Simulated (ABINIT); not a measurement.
**Quasiparticle gap of TiO2 (Rutile) in ABINIT**

How does a plane-wave GW calculation on TiO2 (Rutile) run from the first input to the gap?

Program: ABINIT 10.8.3. Level of theory: PBE and many-body steps on it, plane waves. Results are calculated unless marked as measured.

**What was measured.**

- Gap 3.28 eV: optical bandgap after anatase to rutile transformation; spectroscopic ellipsometry; film (polycrystalline sol-gel film on Si(100), annealed at high temperature below 800 °C) (“Photocatalytic Performance of Sol-Gel Prepared TiO2 Thin Films Annealed at Various Temperatures”, 2023, pmc:10419699).

- Gap 3.05 eV: band gap; bulk crystal (literature experimental value) (quoted in “Hydrogen related defects in titanium dioxide at the interface to palladium”, 2021, arxiv:2112.05953).

- Gap 3.09 ± 0.06 eV: optical gap from Tauc plot assuming indirect allowed transition; UV/vis diffuse reflectance, Kubelka-Munk and Tauc analysis; film (30 nm ALD shell on quartz particles, grown at 200 C, annealed in air at 500 C; rutile-rich with some anatase) on SiO2 (quartz particles) (“Defect-Mediated Crystallization of the Particulate TiO2 Photocatalyst Grown by Atomic Layer Deposition”, 2024, pmc:11726664).

- Gap 3.03 eV: experimental band gap, quoted; bulk crystal (quoted in “Polaron-induced phonon localization and stiffening in rutile TiO2”, 2016, arxiv:1612.05679).

Most raw output is cut from this account.

## (1) Starting point

Symmetry: P4_2/mnm, No. 136, tetragonal system. The conventional cell has a = 4.592 Å, b = 4.592 Å, c = 2.957 Å, α = 90.00°, β = 90.00°, γ = 90.00°. Nearest to Ti lie 6 O at 1.95 to 1.98 Å. Nearest to O lie 3 Ti at 1.95 to 1.98 Å. Farther neighbours and most contacts between anions are not listed.

The cell and positions come from the Crystallography Open Database and are kept as given unless a step says otherwise.

## (2) Ground state

This step: ABINIT 10.8.3; DFT, PBE, plane waves, norm-conserving pseudopotentials.

The ground-state density comes first.

run.abi reads:

```
acell 3*1.0 Angstrom
rprim 
  4.592200000000 0.000000000000 0.000000000000
  0.000000000000 4.592200000000 0.000000000000
  0.000000000000 0.000000000000 2.957400000000
ntypat 2
znucl 22 8
natom 6
typat 1 1 2 2 2 2
xred 
  0.000000000000 0.000000000000 0.000000000000
  0.500000000000 0.500000000000 0.500000000000
  0.304960000000 0.304960000000 0.000000000000
  0.195040000000 0.804960000000 0.500000000000
  0.695040000000 0.695040000000 0.000000000000
  0.804960000000 0.195040000000 0.500000000000
pp_dirpath "pseudos"
pseudos "Ti.upf, O.upf"
ecut 38
ngkpt 4 4 8
nshiftk 1
shiftk 0 0 0
kptopt 1
chksymbreak 0
nband 31
occopt 1
tolvrs 1e-10
nstep 60
prtwf 0
indata_prefix "in"
outdata_prefix "out"
tmpdata_prefix "tmp"
```

On the command line:

```
> OMP_NUM_THREADS=1 mpirun -n 4 abinit run.abi > log
```

The job ended after 66 s (4 MPI ranks of Arm Neoverse V1, shared host; peak memory 0.35 GiB; 4.4 min of CPU time).

This step gave:

* total energy: -5039.8207 eV
* gap: 1.917 eV
* k of the valence top: 0, 0, 0
* k of the conduction bottom: 0, 0, 0
* least direct gap: 1.917 eV
* pressure: 4.265 GPa

The gap is direct, at Γ.

The cutoff was set for levels, not for stress, so the pressure can be off by some GPa.

## (3) Bands along the symmetry lines

Levels along a band path, at the cheap level, show where the edges lie and whether the meshes to come will hold them.

run.abi reads:

```
acell 3*1.0 Angstrom
rprim 
  4.592200000000 0.000000000000 0.000000000000
  0.000000000000 4.592200000000 0.000000000000
  0.000000000000 0.000000000000 2.957400000000
ntypat 2
znucl 22 8
natom 6
typat 1 1 2 2 2 2
xred 
  0.000000000000 0.000000000000 0.000000000000
  0.500000000000 0.500000000000 0.500000000000
  0.304960000000 0.304960000000 0.000000000000
  0.195040000000 0.804960000000 0.500000000000
  0.695040000000 0.695040000000 0.000000000000
  0.804960000000 0.195040000000 0.500000000000
pp_dirpath "pseudos"
pseudos "Ti.upf, O.upf"
ecut 38
iscf -2
irdden 1
kptopt 0
nkpt 75
kpt 
  0.00000000 0.00000000 0.00000000
  0.00000000 0.06250000 0.00000000
  0.00000000 0.12500000 0.00000000
  0.00000000 0.18750000 0.00000000
  0.00000000 0.25000000 0.00000000
  0.00000000 0.31250000 0.00000000
  0.00000000 0.37500000 0.00000000
  0.00000000 0.43750000 0.00000000
  0.00000000 0.50000000 0.00000000
  0.06250000 0.50000000 0.00000000
  0.12500000 0.50000000 0.00000000
  0.18750000 0.50000000 0.00000000
  0.25000000 0.50000000 0.00000000
  0.31250000 0.50000000 0.00000000
  0.37500000 0.50000000 0.00000000
  0.43750000 0.50000000 0.00000000
  0.50000000 0.50000000 0.00000000
  0.43750000 0.43750000 0.00000000
  0.37500000 0.37500000 0.00000000
  0.31250000 0.31250000 0.00000000
  0.25000000 0.25000000 0.00000000
  0.18750000 0.18750000 0.00000000
  0.12500000 0.12500000 0.00000000
  0.06250000 0.06250000 0.00000000
  0.00000000 0.00000000 0.00000000
  0.00000000 0.00000000 0.06250000
  0.00000000 0.00000000 0.12500000
  0.00000000 0.00000000 0.18750000
  0.00000000 0.00000000 0.25000000
  0.00000000 0.00000000 0.31250000
  0.00000000 0.00000000 0.37500000
  0.00000000 0.00000000 0.43750000
  0.00000000 0.00000000 0.50000000
  0.00000000 0.06250000 0.50000000
  0.00000000 0.12500000 0.50000000
  0.00000000 0.18750000 0.50000000
  0.00000000 0.25000000 0.50000000
  0.00000000 0.31250000 0.50000000
  0.00000000 0.37500000 0.50000000
  0.00000000 0.43750000 0.50000000
  0.00000000 0.50000000 0.50000000
  0.06250000 0.50000000 0.50000000
  0.12500000 0.50000000 0.50000000
  0.18750000 0.50000000 0.50000000
  0.25000000 0.50000000 0.50000000
  0.31250000 0.50000000 0.50000000
  0.37500000 0.50000000 0.50000000
  0.43750000 0.50000000 0.50000000
  0.50000000 0.50000000 0.50000000
  0.43750000 0.43750000 0.50000000
  0.37500000 0.37500000 0.50000000
  0.31250000 0.31250000 0.50000000
  0.25000000 0.25000000 0.50000000
  0.18750000 0.18750000 0.50000000
  0.12500000 0.12500000 0.50000000
  0.06250000 0.06250000 0.50000000
  0.00000000 0.00000000 0.50000000
  0.00000000 0.50000000 0.00000000
  0.00000000 0.50000000 0.06250000
  0.00000000 0.50000000 0.12500000
  0.00000000 0.50000000 0.18750000
  0.00000000 0.50000000 0.25000000
  0.00000000 0.50000000 0.31250000
  0.00000000 0.50000000 0.37500000
  0.00000000 0.50000000 0.43750000
  0.00000000 0.50000000 0.50000000
  0.50000000 0.50000000 0.00000000
  0.50000000 0.50000000 0.06250000
  0.50000000 0.50000000 0.12500000
  0.50000000 0.50000000 0.18750000
  0.50000000 0.50000000 0.25000000
  0.50000000 0.50000000 0.31250000
  0.50000000 0.50000000 0.37500000
  0.50000000 0.50000000 0.43750000
  0.50000000 0.50000000 0.50000000
istwfk *1
nband 31
nbdbuf 2
tolwfr 1e-08
nstep 40
prtwf 0
prtvol 0
indata_prefix "in"
outdata_prefix "out"
tmpdata_prefix "tmp"
```

Wall time 86 s (4 MPI ranks); peak memory 0.42 GiB.

This step gave:

| Item | Value |
| --- | --- |
| gap | 1.917 eV |
| k of the valence top | 0, 0, 0 |
| k of the conduction bottom | 0, 0, 0 |
| least direct gap | 1.917 eV |

The gap is 1.917 eV, as in the run before at this level.

The electronic bands at the labelled points (eV, zero at the top of the highest filled band):

```
    point  band 21  band 22  band 23  band 24  band 25  band 26  band 27  band 28
        Γ    -0.71    -0.45    -0.45     0.00     1.92     2.22     2.45     2.55
  halfway    -1.43    -1.07    -0.82    -0.23     2.21     2.54     2.77     2.84
        X    -1.64    -1.64    -0.74    -0.74     2.59     2.59     3.06     3.06
  halfway    -1.48    -1.48    -1.08    -1.08     2.32     2.32     2.81     2.81
        M    -1.31    -1.31    -1.06    -1.06     1.96     1.96     2.57     2.57
  halfway    -1.73    -1.15    -1.12    -0.40     1.99     2.56     2.63     3.07
        Γ    -0.71    -0.45    -0.45     0.00     1.92     2.22     2.45     2.55
  halfway    -1.78    -1.48    -1.48    -0.46     2.27     2.60     2.87     3.18
        Z    -2.35    -2.35    -1.42    -1.42     3.01     3.01     3.21     3.21
  halfway    -1.78    -1.78    -1.61    -1.61     2.49     2.49     3.23     3.23
        R    -2.04    -2.04    -1.03    -1.03     1.95     1.95     3.24     3.24
  halfway    -1.52    -1.52    -0.88    -0.88     2.21     2.21     3.25     3.25
        A    -1.27    -1.27    -0.68    -0.68     2.63     2.63     3.26     3.26
  halfway    -1.83    -1.56    -1.38    -1.18     2.14     2.81     3.23     3.24
        Z    -2.35    -2.35    -1.42    -1.42     3.01     3.01     3.21     3.21
jump to X    -1.64    -1.64    -0.74    -0.74     2.59     2.59     3.06     3.06
  halfway    -1.97    -1.97    -0.85    -0.85     2.60     2.60     3.23     3.23
        R    -2.04    -2.04    -1.03    -1.03     1.95     1.95     3.24     3.24
jump to M    -1.31    -1.31    -1.06    -1.06     1.96     1.96     2.57     2.57
  halfway    -1.78    -1.78    -1.36    -1.36     2.73     2.73     2.93     2.93
        A    -1.27    -1.27    -0.68    -0.68     2.63     2.63     3.26     3.26
```

## (4) Empty states on the mesh, 4×4×4 mesh, 100 bands

The sums over transitions need many empty states on a uniform mesh; this step solves for them.

run.abi reads:

```
acell 3*1.0 Angstrom
rprim 
  4.592200000000 0.000000000000 0.000000000000
  0.000000000000 4.592200000000 0.000000000000
  0.000000000000 0.000000000000 2.957400000000
ntypat 2
znucl 22 8
natom 6
typat 1 1 2 2 2 2
xred 
  0.000000000000 0.000000000000 0.000000000000
  0.500000000000 0.500000000000 0.500000000000
  0.304960000000 0.304960000000 0.000000000000
  0.195040000000 0.804960000000 0.500000000000
  0.695040000000 0.695040000000 0.000000000000
  0.804960000000 0.195040000000 0.500000000000
pp_dirpath "pseudos"
pseudos "Ti.upf, O.upf"
ecut 38
ngkpt 4 4 4
nshiftk 1
shiftk 0 0 0
kptopt 1
chksymbreak 0
iscf -2
irdden 1
istwfk *1
nband 100
nbdbuf 8
tolwfr 1e-09
nstep 60
prtvol 0
indata_prefix "in"
outdata_prefix "out"
tmpdata_prefix "tmp"
```

Wall time 61 s (4 MPI ranks); peak memory 0.4 GiB; 4 min of CPU time.

Numbers from this step:

| Property | Result |
| --- | --- |
| gap | 1.917 eV |
| k of the valence top | 0, 0, 0 |
| k of the conduction bottom | 0, 0, 0 |
| least direct gap | 1.917 eV |
| k points computed | 18 |
| lowest point of the top converged band, above the valence top | 50.2096 eV |

On this mesh the gap is 1.917 eV.

## (5) Screening, 4×4×4 mesh, 92 bands, screening to 103.4 eV

The RPA dielectric matrix is built and inverted for each q.

This step: RPA screening on PBE, plane waves, norm-conserving pseudopotentials.

run.abi: that of step 4 with these lines changed.

```diff
@@ -24,10 +24,11 @@
 chksymbreak 0
-iscf -2
-irdden 1
 istwfk *1
-nband 100
-nbdbuf 8
-tolwfr 1e-09
-nstep 60
-prtvol 0
+occopt 1
+irdwfk 1
+optdriver 3
+nband 92
+ecuteps 3.8
+inclvkb 2
+awtr 1
+symchi 1
 indata_prefix "in"
```

Wall time 2.6 min (4 MPI ranks); peak memory 1.7 GiB.

This step gave:

- ε∞ with local fields, on this mesh, along the program's q direction: 8.610
- the same without local fields: 8.952
- plasma frequency: 32.58 eV
- plane waves in the screening matrix: 145

Local fields lower ε∞ by 4 %. On a Γ-centred mesh this coarse the value itself is usually too large, while a short band sum pulls it down.

## (6) Self-energy, 4×4×4 mesh, 92 bands, screening to 103.4 eV

The self-energy is evaluated for the states that the input lists, and the levels follow from it, in one-shot runs by the linearised quasiparticle equation.

This step: G0W0 on PBE, plane waves, norm-conserving pseudopotentials.

run.abi: that of step 5 with these lines changed.

```diff
@@ -27,8 +27,15 @@
 irdwfk 1
-optdriver 3
+optdriver 4
 nband 92
+gwcalctyp 0
+ecutsigx 38
+symsigma 1
+nkptgw 1
+kptgw 
+  0.0000000000 0.0000000000 0.0000000000
+bdgw 
+  22 26
 ecuteps 3.8
-inclvkb 2
-awtr 1
-symchi 1
+irdscr 1
+ppmodel 1
 indata_prefix "in"
```

Elapsed: 5.9 s, on 4 MPI ranks; peak memory 1.1 GiB; 23 s of CPU time.

Numbers from this step:

| Item | Value |
| --- | --- |
| G0W0 gap on the points computed | 3.385 eV |
| starting gap on the mesh | 1.917 eV |
| k of the valence top | 0, 0, 0 |
| k of the conduction bottom | 0, 0, 0 |
| Z at the valence top | 0.767 |
| Z at the conduction bottom | 0.782 |
| least direct G0W0 gap on the computed points | 3.385 eV |

The gap on the mesh goes from 1.92 eV to 3.38 eV, a correction of +1.47 eV.

Limits: finite bands, cutoff and mesh; coarse k mesh. v1 is the top filled band, c1 the lowest empty one. The levels before and after the correction (eV, zero at the valence-band top of each column):

```
           conduction bottom  valence top
Kohn-Sham               1.92         0.00
     G0W0               3.38         0.00
```

```
             level  energy (eV)
Kohn-Sham  Γ v3-v2       -0.452
Kohn-Sham     Γ v1        0.000
Kohn-Sham     Γ c1        1.917
Kohn-Sham     Γ c2        2.219
     G0W0  Γ v3-v2       -0.474
     G0W0     Γ v1        0.000
     G0W0     Γ c1        3.385
     G0W0     Γ c2        3.584
```

## (7) Where the time went

Times are wall times on 4 MPI ranks of Arm Neoverse V1, shared host, good to a factor of about two.

```csv
step,time,share,memory (GiB)
ground state,66 s,18 %,0.35
bands along the symmetry lines,86 s,23 %,0.42
empty states on the mesh,61 s,16 %,0.4
screening,2.6 min,41 %,1.7
self-energy,5.9 s,2 %,1.1
```

## (8) Outcome

```yaml
pbe_gap: 1.92 eV, direct
g0w0_gap_on_the_mesh: 3.38 eV
gw_settings: 4×4×4 mesh, 92 bands, screening to 103.4 eV, Godby-Needs plasmon pole
known_limits: not at the basis limit; coarse k mesh
```

**Reading.** G0W0 moves the gap on the mesh from 1.92 eV to 3.38 eV (+1.47 eV), with Z of 0.77 and 0.78 at the edges. Local fields lower the RPA ε∞ on this mesh from 8.95 to 8.61; a Γ-centred mesh this coarse tends to raise both, most where the direct gap is narrow, while a short band sum lowers them. Only 1 of the mesh's irreducible points was corrected, so a valley elsewhere could overtake. The dearest step here is «screening». Against experiment, by G0W0@PBE: the gap of 3.38 eV lies +0.10 eV from the measured 3.28 eV (optical, 2023); the gap of 3.38 eV lies +0.33 eV from the measured 3.05 eV (kind not stated, quoted 2021); the gap of 3.38 eV lies +0.29 eV from the measured 3.09 ± 0.06 eV (indirect, on SiO2 (quartz particles), 2024); the gap of 3.38 eV lies +0.35 eV from the measured 3.03 eV (kind not stated, quoted 2016). An exciton line or allowed optical edge lies below the quasiparticle gap by the binding energy; a forbidden edge can push the onset above it. The calculation has static nuclei and no excitons; a measured gap holds zero-point and thermal motion, which mostly lowers it. Bands and cutoff are finite, so the gap is not at the basis limit. The miss can reach some tenths of an eV and take either sign; the mesh is an error of its own. In the G0W0 run levels were corrected at 1 k point alone, so a gap called «on the mesh» is the least over those, and an edge elsewhere would be missed. The 4×4×4 mesh is coarse for this cell, which bears on the long-range parts of exchange and screening.

[Paths, hosts, dates, memory and timing lines, banners, echoed tables and standing remarks are left out of the program output.]

[Logs are printed without paths, hosts, clocks, repeated set-up lines and the standing remarks that a program may print on its own settings, such as how far it seeks lower states.]

[Runs of the session that timed out or met a known fault of the program may be left out.]

[Hosts, paths, dates, database ids (printed as entryN), source tags and the programs' standing remarks are cut or masked in the printed files.]

[G0W0 gaps are taken among the corrected bands and points alone; a level outside them can change the order at an edge.]

[Where the unnamed code stands beside ABINIT at settings called matched, ABINIT's density can come from a denser mesh and the files from another edition; pairs whose starting gaps differed by over 0.03 eV were left out, so agreement reads better than it is.]
